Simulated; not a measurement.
# TmZn (Pm-3m): from the cell to its phonons

Wanted: phonon frequencies of TmZn (Pm-3m) and what follows from them.

Calculated with an electronic-structure code; DFT PBEsol, scalar-relativistic, plane waves, PAW.

In doubt: a part-filled 4f shell, where there is one, can sit in one of many states (steps 2, 3, 4, 6, 7), so energies may not be the lowest and differences between runs may mislead; derivatives with an open 4f shell can jump between states (steps 2, 3, 4, 6, 7), which bears on forces and vibrations; warnings of the run leave room for a lower electronic state (steps 3, 6, 7), so energies may not be the lowest and differences between runs may mislead.

**1. The structure**

It takes space group Pm-3m (No. 221, cubic). The conventional cell has a = 3.514 Å, b = 3.514 Å, c = 3.514 Å, α = 90.00°, β = 90.00°, γ = 90.00°. Nearest to Tm lie 8 Zn at 3.04 Å. Zn has 8 Tm at 3.04 Å nearest. Farther neighbours are not listed.

As a file:

```cif
data_structure
_symmetry_space_group_name_H-M 'Pm-3m'
_symmetry_Int_Tables_number 221
_cell_length_a 3.5140
_cell_length_b 3.5140
_cell_length_c 3.5140
_cell_angle_alpha 90.000
_cell_angle_beta 90.000
_cell_angle_gamma 90.000
_cell_volume 43.39
loop_
_atom_site_label
_atom_site_type_symbol
_atom_site_symmetry_multiplicity
_atom_site_Wyckoff_symbol
_atom_site_fract_x
_atom_site_fract_y
_atom_site_fract_z
_atom_site_occupancy
Tm1 Tm 1 a 0.00000 0.00000 0.00000 1
Zn1 Zn 1 b 0.50000 0.50000 0.50000 1
```

**2. A magnetic order at the starting cell, 2 atoms**

Phonons depend on the magnetic state, so simple orders are compared first, at the starting cell. This run starts ferromagnetic.

Contents of input.yaml:

```yaml
crystal:
  lattice:
    - [3.514, 0.0, 0.0]
    - [0.0, 3.514, 0.0]
    - [0.0, 0.0, 3.514]
  atoms:
    - { symbol: Tm, position: [0.0, 0.0, 0.0], spin: 2.0 }
    - { symbol: Zn, position: [0.5, 0.5, 0.5] }
kpoints:
  mp_grid: { grid: [8, 8, 8] }
hamiltonian:
  xc: pbesol
scf:
  occupations: { method: gaussian, width: 0.05 }
  max_iter: 100
output:
  forces: true
  stress: true
  eigenvalues: true
  populations: true
magnetization:
  spin_polarized: true
```

Run with:

```sh
> dft run input.yaml --threads 8 --pin off --max-ram 14336MiB --backend cpu --events-out ev --progress --plain --runs-dir out
```

Numbers of over 12 decimals in the logs are rounded to 6 here.

What it wrote:

```text
[...]
k-point 2 ↑: bands = [... 14 lower, 11.1734, 11.2103, 11.2103, 11.8506, 13.3005, 15.4547, 15.4547, 17.0233, ... 1 higher]
  k-point 34 ↓: bands = [... 14 lower, 11.9296, 11.9296, 12.2774, 12.2774, 12.2774, 12.8079, 18.1062, 18.1062, ... 1 higher]
--- Löwdin populations: 2 sites ---
  site symbol       q [e]    m [muB]
     0     Tm     23.9568     1.2944
     1     Zn     10.8115    -0.0013
  spilling = 0.006619 (of n_electrons = 35.000000)
[key lines of the parts left out:]
SCF converged after 20 iterations
Magnetization: 1.2795 μB (18.1398 up, 16.8602 down)
Free energy (F): -16077.042305 eV
Fermi energy:    12.264180 eV
P = ⅓ Tr σ = -0.4176 GPa (-4.176 kbar)
```

Run time: 3.3 s. Hardware: 8 threads of Arm Neoverse V2, shared host; peak memory 0.41 GiB; 18 s of CPU time.

Numbers from this step:

```yaml
magnetization: 1.280 μB
absolute_magnetization: 1.351 μB
site_moments: 1.312, -0.01357 μB
pressure: -0.4176 GPa
volume_per_atom: 21.70 Å³
gap_on_the_k_mesh: 0 eV
```

The cell carries a net spin moment of 1.28 μB and an absolute one of 1.35 μB.

**3. A magnetic order at the starting cell, 4 atoms**

Phonons depend on the magnetic state, so simple orders are compared first, at the starting cell. This run starts antiferromagnetic, q = (0.5, 0.5, 0.5).

System of this step: TmZn (Pm-3m). Symmetry: Pm-3m, No. 221, cubic system. Conventional cell: a = 3.514 Å, b = 3.514 Å, c = 3.514 Å, α = 90.00°, β = 90.00°, γ = 90.00°. Nearest to Tm lie 8 Zn at 3.04 Å. Nearest to Zn lie 8 Tm at 3.04 Å. Farther neighbours are not listed.

input.yaml, the sections that differ from step 2:

```yaml
crystal:
  lattice:
    - [3.514, 3.514, 0.0]
    - [3.514, 0.0, 3.514]
    - [3.514, 0.0, -3.514]
  atoms:
    - { symbol: Tm, position: [0.0, 0.0, 0.0], spin: 2.0 }
    - { symbol: Tm, position: [0.0, 0.5, 0.5], spin: -2.0 }
    - { symbol: Zn, position: [0.5, 0.25, 0.75] }
    - { symbol: Zn, position: [0.5, 0.75, 0.25] }
# kpoints, hamiltonian, scf, output, magnetization: as in step 2
```

What it wrote:

```text
[...]
Crystal: 4 atoms, lattice volume = 86.783 Å³
Basis set: ecut = 420 eV, 1687 PW (Γ), exchange–correlation on 72×72×72 points (8 copies of the dense FFT grid, shifted against one another)
Bands: 45, of which v1, the nominal top of the filled ones, is band 35 counted from 1 (34 counted from 0)
Symmetry: 48 space group operations
[...]
k-point 28 ↓: bands = [... 31 lower, 11.9634, 11.9634, 12.1761, 12.1761, 12.2516, 13.3534, 13.3534, 14.1192, ... 6 higher]
--- Löwdin populations: 4 sites ---
  site symbol       q [e]    m [muB]
     0     Tm     23.9512     1.2971
     1     Tm     23.9512    -1.2971
     2     Zn     10.8079    -0.0000
     3     Zn     10.8079    -0.0000
  spilling = 0.006885 (of n_electrons = 70.000000)
[key lines of the parts left out:]
SCF converged after 24 iterations
Magnetization: 0.0000 μB (35.0000 up, 35.0000 down)
Free energy (F): -32154.105240 eV
Fermi energy:    12.258785 eV
P = ⅓ Tr σ = -0.4439 GPa (-4.439 kbar)
```

It took 11 s on 8 threads; peak memory 0.62 GiB.

The cell carries a net spin moment of 0.00 μB and an absolute one of 2.69 μB, so the moments cancel.

**4. A magnetic order at the starting cell, 4 atoms (run 2)**

Phonons depend on the magnetic state, so simple orders are compared first, at the starting cell. This run starts antiferromagnetic, q = (0, 0, 0.5).

input.yaml, the sections that differ from step 3:

```yaml
crystal:
  lattice:
    - [3.514, 0.0, 0.0]
    - [0.0, 3.514, 0.0]
    - [0.0, 0.0, 7.028]
  atoms:
    - { symbol: Tm, position: [0.0, 0.0, 0.0], spin: 2.0 }
    - { symbol: Tm, position: [0.0, 0.0, 0.5], spin: -2.0 }
    - { symbol: Zn, position: [0.5, 0.5, 0.25] }
    - { symbol: Zn, position: [0.5, 0.5, 0.75] }
kpoints:
  mp_grid: { grid: [8, 8, 4] }
# hamiltonian, scf, output, magnetization: as in step 3
```

What it wrote:

```text
[...]
Crystal: 4 atoms, lattice volume = 86.783 Å³
Basis set: ecut = 420 eV, 1699 PW (Γ), exchange–correlation on 48×48×96 points (8 copies of the dense FFT grid, shifted against one another)
Bands: 45, of which v1, the nominal top of the filled ones, is band 35 counted from 1 (34 counted from 0)
Symmetry: 16 space group operations
[...]
k-point 44 ↓: bands = [... 31 lower, 11.6957, 11.8949, 11.8949, 11.9982, 12.2947, 12.3414, 12.3414, 14.5754, ... 6 higher]
--- Löwdin populations: 4 sites ---
  site symbol       q [e]    m [muB]
     0     Tm     23.9508     1.2543
     1     Tm     23.9508    -1.2544
     2     Zn     10.8111    -0.0000
     3     Zn     10.8111    -0.0000
  spilling = 0.006803 (of n_electrons = 70.000000)
[key lines of the parts left out:]
SCF converged after 27 iterations
Magnetization: -0.0000 μB (35.0000 up, 35.0000 down)
Free energy (F): -32154.097813 eV
Fermi energy:    12.255396 eV
P = ⅓ Tr σ = -0.4940 GPa (-4.940 kbar)
```

It took 44 s on 8 threads; peak memory 1.8 GiB; 5.5 min of CPU time.

The cell carries a net spin moment of 0.00 μB and an absolute one of 2.69 μB, so the moments cancel.

**5. The orders compared**

An antiferromagnetic start is carried into the relaxation if it ends more than 3 meV per atom below the ferromagnetic start.

Numbers from this step:

* start carried on: antiferromagnetic, q = (0.5, 0.5, 0.5)

Orders, by row:

```csv
starting order,atoms,energy from the first start (meV/atom),largest moment (μB),gap on mesh (eV),net moment of the cell (μB),order kept
ferromagnetic,2,0,1.31,0,1.28,yes
"antiferromagnetic, q = (0.5, 0.5, 0.5)",4,-5.7,1.33,0,0,yes
"antiferromagnetic, q = (0, 0, 0.5)",4,-4.3,1.31,0,0,yes
```

The start carried on is the antiferromagnetic, q = (0.5, 0.5, 0.5) one.

**6. Bringing the structure to rest**

The cell and atoms are relaxed, since residual forces and stress would shift the frequencies.

input.yaml, the sections that differ from step 4:

```yaml
crystal:
  lattice:
    - [3.514, 3.514, 0.0]
    - [3.514, 0.0, 3.514]
    - [3.514, 0.0, -3.514]
  atoms:
    - { symbol: Tm, position: [0.0, 0.0, 0.0], spin: 1.47 }
    - { symbol: Tm, position: [0.0, 0.5, 0.5], spin: -1.47 }
    - { symbol: Zn, position: [0.5, 0.25, 0.75] }
    - { symbol: Zn, position: [0.5, 0.75, 0.25] }
kpoints:
  mp_grid: { grid: [12, 12, 12] }
scf:
  occupations: { method: gaussian, width: 0.1 }
relax:
  adjacent_minimum: "off"
  f_tol: 0.005
  max_steps: 80
  cell: { stress_tol: 0.05 }
# hamiltonian, output, magnetization: as in step 4
```

What it wrote:

```text
Warning: where an SCF of this run starts from atoms to list the orders of its open shells, Tm (site 0, from 0) starts with 1.50 μB on its 4f shell, in the place of the 1.47 μB that the deck gives it: an open f shell starts with all that it can hold by Hund's first rule. To start from spheres of the given moment, type scf.initial_density.shell_occupations: []
[...]
Crystal: 4 atoms, lattice volume = 86.783 Å³
Basis set: ecut = 420 eV, 1687 PW (Γ), exchange–correlation on 72×72×72 points (8 copies of the dense FFT grid, shifted against one another)
Bands: 44, of which v1, the nominal top of the filled ones, is band 35 counted from 1 (34 counted from 0)
Symmetry: 48 space group operations
[...]
k-points: 72 of 1728
[...]
Starting moments: Σ|m| = 2.94 μB on 2 of 4 sites
[...]
SCF iter  13: F=-32154.151119 eV  HF=-32154.151119 eV  |F-HF|=1.12e-8  |Δ(HF+E_count)|=   7.39e-9  Δρ=2.15e-6 (↑2.15e-6 ↓2.15e-6)  dr2=6.69e-9  dr2_m=1.47e-9  M=0.000 μB ∫|m|=2.693 μB  ethr=2.93e-11  ⟨swp⟩=11.0  Hψ=17327  notcnv=0
SCF 1 converged in 13 iterations: F = -32154.151119 eV  dr2 = 6.69e-9
[...]
relax step   1: F+E_penalty+E_count = -32154.15111946 eV  Δ(F+E_penalty+E_count) = +0.000e0 eV  max|allowed force component| = 1.077e-28 eV/Å  Δτ_max = 0.0000 Å  P = -0.357 GPa  Ω = 86.783 Å³  (13 SCF iters, dr2 threshold 1.00e-7 eV, accepted)
Crystal: 4 atoms, lattice volume = 86.048 Å³
[...]
SCF iter   9: F=-32154.152048 eV  HF=-32154.152048 eV  |F-HF|=1.35e-10  |Δ(HF+E_count)|=   3.28e-9  Δρ=1.16e-6 (↑1.16e-6 ↓1.16e-6)  dr2=6.65e-10  dr2_m=7.54e-10  M=0.000 μB ∫|m|=2.695 μB  ethr=1.02e-11  ⟨swp⟩=4.5  Hψ=14548  notcnv=0
SCF 2 converged in 9 iterations: F = -32154.152048 eV  dr2 = 6.65e-10
relax step   2: F+E_penalty+E_count = -32154.15204834 eV  Δ(F+E_penalty+E_count) = -9.289e-4 eV  max|allowed force component| = 2.031e-29 eV/Å  Δτ_max = 0.0000 Å  P = +0.081 GPa  Ω = 86.048 Å³  energy of the carried Pulay correction = +2.875e-4 eV  (9 SCF iters, dr2 threshold 3.19e-7 eV, accepted)
Crystal: 4 atoms, lattice volume = 86.183 Å³
[...]
SCF iter   8: F=-32154.152029 eV  HF=-32154.152029 eV  |F-HF|=3.18e-9  |Δ(HF+E_count)|=   4.70e-9  Δρ=1.75e-6 (↑1.75e-6 ↓1.75e-6)  dr2=2.55e-9  dr2_m=1.41e-9  M=0.000 μB ∫|m|=2.695 μB  ethr=1.83e-11  ⟨swp⟩=4.1  Hψ=17315  notcnv=0
SCF 3 converged in 8 iterations: F = -32154.152029 eV  dr2 = 2.55e-9
relax step   3: F+E_penalty+E_count = -32154.15202900 eV  Δ(F+E_penalty+E_count) = +1.934e-5 eV  max|allowed force component| = 1.381e-28 eV/Å  Δτ_max = 0.0000 Å  P = -0.001 GPa  Ω = 86.183 Å³  energy of the carried Pulay correction = +2.345e-4 eV  (8 SCF iters, dr2 threshold 1.64e-8 eV, accepted)
[...]
SCF iter  11: F=-32154.151786 eV  HF=-32154.151786 eV  |F-HF|=1.82e-11  |Δ(HF+E_count)|=  3.64e-12  Δρ=1.43e-7 (↑1.43e-7 ↓1.43e-7)  dr2=2.44e-11  dr2_m=8.48e-12  M=0.000 μB ∫|m|=2.695 μB  ethr=1.00e-12  ⟨swp⟩=4.2  Hψ=12794  notcnv=0
SCF 4 converged in 11 iterations: F = -32154.151786 eV  dr2 = 2.44e-11
relax step   4: F+E_penalty+E_count = -32154.15178647 eV  Δ(F+E_penalty+E_count) = +2.425e-4 eV  max|allowed force component| = 1.148e-28 eV/Å  Δτ_max = 0.0000 Å  P = -0.002 GPa  Ω = 86.183 Å³  stress off target by 2.02e-3 GPa  SCF on the basis re-selected at this cell (its energy is not comparable with the rows above)  (11 SCF iters)
basis re-selected at this cell: Δ(F+E_penalty+E_count) = +2.425e-4 eV, ΔP = -0.001 GPa vs the last step (what re-selecting the basis moved, of the pressure what is left beyond the Pulay correction that the steps carried, after the strain that the cell walked since its last selection, with what the two solves' SCF thresholds leave and, on support functions, any second-order correction that the steps lacked; it is no m [...]
[...]
SCF converged after 11 iterations
Magnetization: 0.0000 μB (35.0000 up, 35.0000 down)
Absolute magnetization: 2.6917 μB (∫|ρ↑−ρ↓|, with the PAW one-centre terms)
[...]
Per-site moments (μB) at R_I (Å): [(1.328543, 1.252427), (-1.328543, 1.252427), (-2.1162896134685577e-17, 1.252427), (2.1162896134685408e-17, 1.252427)]
Free energy (F): -32154.151786 eV
[...]
Internal energy: -32154.039951 eV  (E = F + TS)
E sigma→0 (E₀):  -32154.095869 eV
Entropy (-TS):   -0.111835 eV (-27.959 meV/atom)
Fermi energy:    12.367925 eV
[...]
--- Stress (GPa, compression-positive) ---
       -0.002023      -0.000000       0.000000
        0.000000      -0.002023       0.000000
        0.000000       0.000000      -0.002023
  P = ⅓ Tr σ = -0.0020 GPa (-0.020 kbar)
--- Band table (eV; the first three rows and the last of 144) ---
  k-point 0 ↑: bands = [... 31 lower, 12.0239, 12.0239, 12.3480, 12.3480, 12.3480, 12.8242, 13.1529, 13.1529, ... 5 higher]
  k-point 1 ↑: bands = [... 31 lower, 12.0246, 12.0246, 12.3480, 12.3503, 12.3503, 13.1070, 13.1465, 13.1465, ... 5 higher]
  k-point 2 ↑: bands = [... 31 lower, 12.0265, 12.0265, 12.3481, 12.3577, 12.3577, 13.1312, 13.1312, 13.8229, ... 5 higher]
  k-point 71 ↓: bands = [... 31 lower, 12.0684, 12.0684, 12.2787, 12.2787, 12.3554, 13.4605, 13.4605, 14.2229, ... 5 higher]
--- Relaxed structure (3 steps of the walk, 3 accepted, 1 SCFs on fresh bases) ---
  F+E_penalty+E_count = -32154.15178647 eV   max|allowed force component| = 1.148e-28 eV/Å   (the final SCF, on the basis selected at the relaxed cell)
  cell:  # Å, volume = 86.1833 Å³
    - [3.505885, 3.505885, 0]
    - [3.505885, 0, 3.505885]
    - [3.505885, 0, -3.505885]
  atoms:
    - { symbol: Tm, position: [0, 0, 0] }
    - { symbol: Tm, position: [0, 0.5, 0.5] }
    - { symbol: Zn, position: [0.5, 0.250000, 0.750000] }
    - { symbol: Zn, position: [0.5, 0.75, 0.250000] }
--- Löwdin populations: 4 sites ---
  site symbol       q [e]    m [muB]
     0     Tm     23.9579     1.3015
     1     Tm     23.9579    -1.3015
     2     Zn     10.8024     0.0000
     3     Zn     10.8024     0.0000
  spilling = 0.006850 (of n_electrons = 70.000000)
```

Elapsed: 18 s, on 8 threads; peak memory 0.82 GiB; 2.1 min of CPU time.

The steps of the relaxation:

```
step  energy less that of the first step (eV)  largest force component (eV/Å)  pressure (GPa)  volume (Å³)
   1                                   0.0000                          0.0000           -0.36        86.78
   2                                  -0.0009                          0.0000            0.08        86.05
   3                                  -0.0009                          0.0000            0.00        86.18
  4*                                  -0.0007                          0.0000            0.00        86.18
```

Relaxation steps marked * repeat the geometry before them on a plane-wave basis chosen anew for their cell, so energy and pressure can jump there.

Forces are held to the 48 operations that the run works with; a distortion that breaks them can't arise in this run.

```
     cell as run  before  after  change
           a (Å)   4.970  4.958  -0.2 %
           b (Å)   4.970  4.958  -0.2 %
           c (Å)   4.970  4.958  -0.2 %
volume (Å³/atom)   21.70  21.55  -0.7 %
```

This step gave:

```
absolute magnetization : 2.692 μB
site moments           : 1.329, -1.329, -2.12e-17, 2.12e-17 μB
pressure               : -0.002023 GPa
volume per atom        : 21.55 Å³
```

In this step the volume went from 21.70 to 21.55 Å³/atom.

**7. Relaxing to small forces for the phonons**

Phonons need a cell at rest on their own settings, so the relaxation is repeated with tight tolerances on forces and stress, using the mesh and the filling of the phonon run that follows.

input.yaml, the sections that differ from step 6:

```yaml
crystal:
  lattice:
    - [3.5058851185, 3.5058851185, 0.0]
    - [3.5058851185, 0.0, 3.5058851185]
    - [3.5058851185, 0.0, -3.5058851185]
  atoms:
    - { symbol: Tm, position: [0.0, 0.0, 0.0], spin: 1.46 }
    - { symbol: Tm, position: [0.0, 0.5, 0.5], spin: -1.46 }
    - { symbol: Zn, position: [0.5, 0.25, 0.75] }
    - { symbol: Zn, position: [0.5, 0.75, 0.25] }
scf:
  occupations: { method: gaussian, width: 0.15 }
relax:
  adjacent_minimum: "off"
  f_tol: 0.001
  max_steps: 60
  cell: { stress_tol: 0.01 }
# kpoints, hamiltonian, output, magnetization: as in step 6
```

What it wrote:

```text
[...]
Crystal: 4 atoms, lattice volume = 86.183 Å³
Basis set: ecut = 420 eV, 1687 PW (Γ), exchange–correlation on 72×72×72 points (8 copies of the dense FFT grid, shifted against one another)
Bands: 44, of which v1, the nominal top of the filled ones, is band 35 counted from 1 (34 counted from 0)
Symmetry: 48 space group operations
[...]
- { symbol: Tm, position: [0, 0, 0] }
    - { symbol: Tm, position: [0, 0.5, 0.5] }
    - { symbol: Zn, position: [0.5, 0.25, 0.75] }
    - { symbol: Zn, position: [0.5, 0.75, 0.25] }
--- Löwdin populations: 4 sites ---
  site symbol       q [e]    m [muB]
     0     Tm     23.9571     1.3054
     1     Tm     23.9571    -1.3054
     2     Zn     10.8031     0.0000
     3     Zn     10.8031     0.0000
  spilling = 0.006851 (of n_electrons = 70.000000)
[key lines of the parts left out:]
SCF converged after 11 iterations
Magnetization: 0.0000 μB (35.0000 up, 35.0000 down)
Free energy (F): -32154.213131 eV
Fermi energy:    12.351036 eV
P = ⅓ Tr σ = 0.0004 GPa (0.004 kbar)
```

The job ended after 17 s (8 threads; peak memory 0.82 GiB; 2 min of CPU time).

Little changed from the start: no atom moved by 0.005 Å and no cell edge by 0.1 %.

Numbers from this step:

```
site moments    : 1.329, -1.329, 1.19e-16, -1.19e-16 μB
pressure        : 3.69e-4 GPa
volume per atom : 21.57 Å³
```

The forces vanish by symmetry and the pressure is 0.000 GPa, within the tolerances set. The cell now holds 21.57 Å³/atom.

[end of part 1 of 2]

[Logs are printed without paths, hosts, clocks, repeated set-up lines and the standing remarks that a program may print on its own settings, such as how far it seeks lower states.]

[Hosts, paths, dates, database ids (printed as entryN), source tags and the programs' standing remarks are cut or masked in the printed files.]
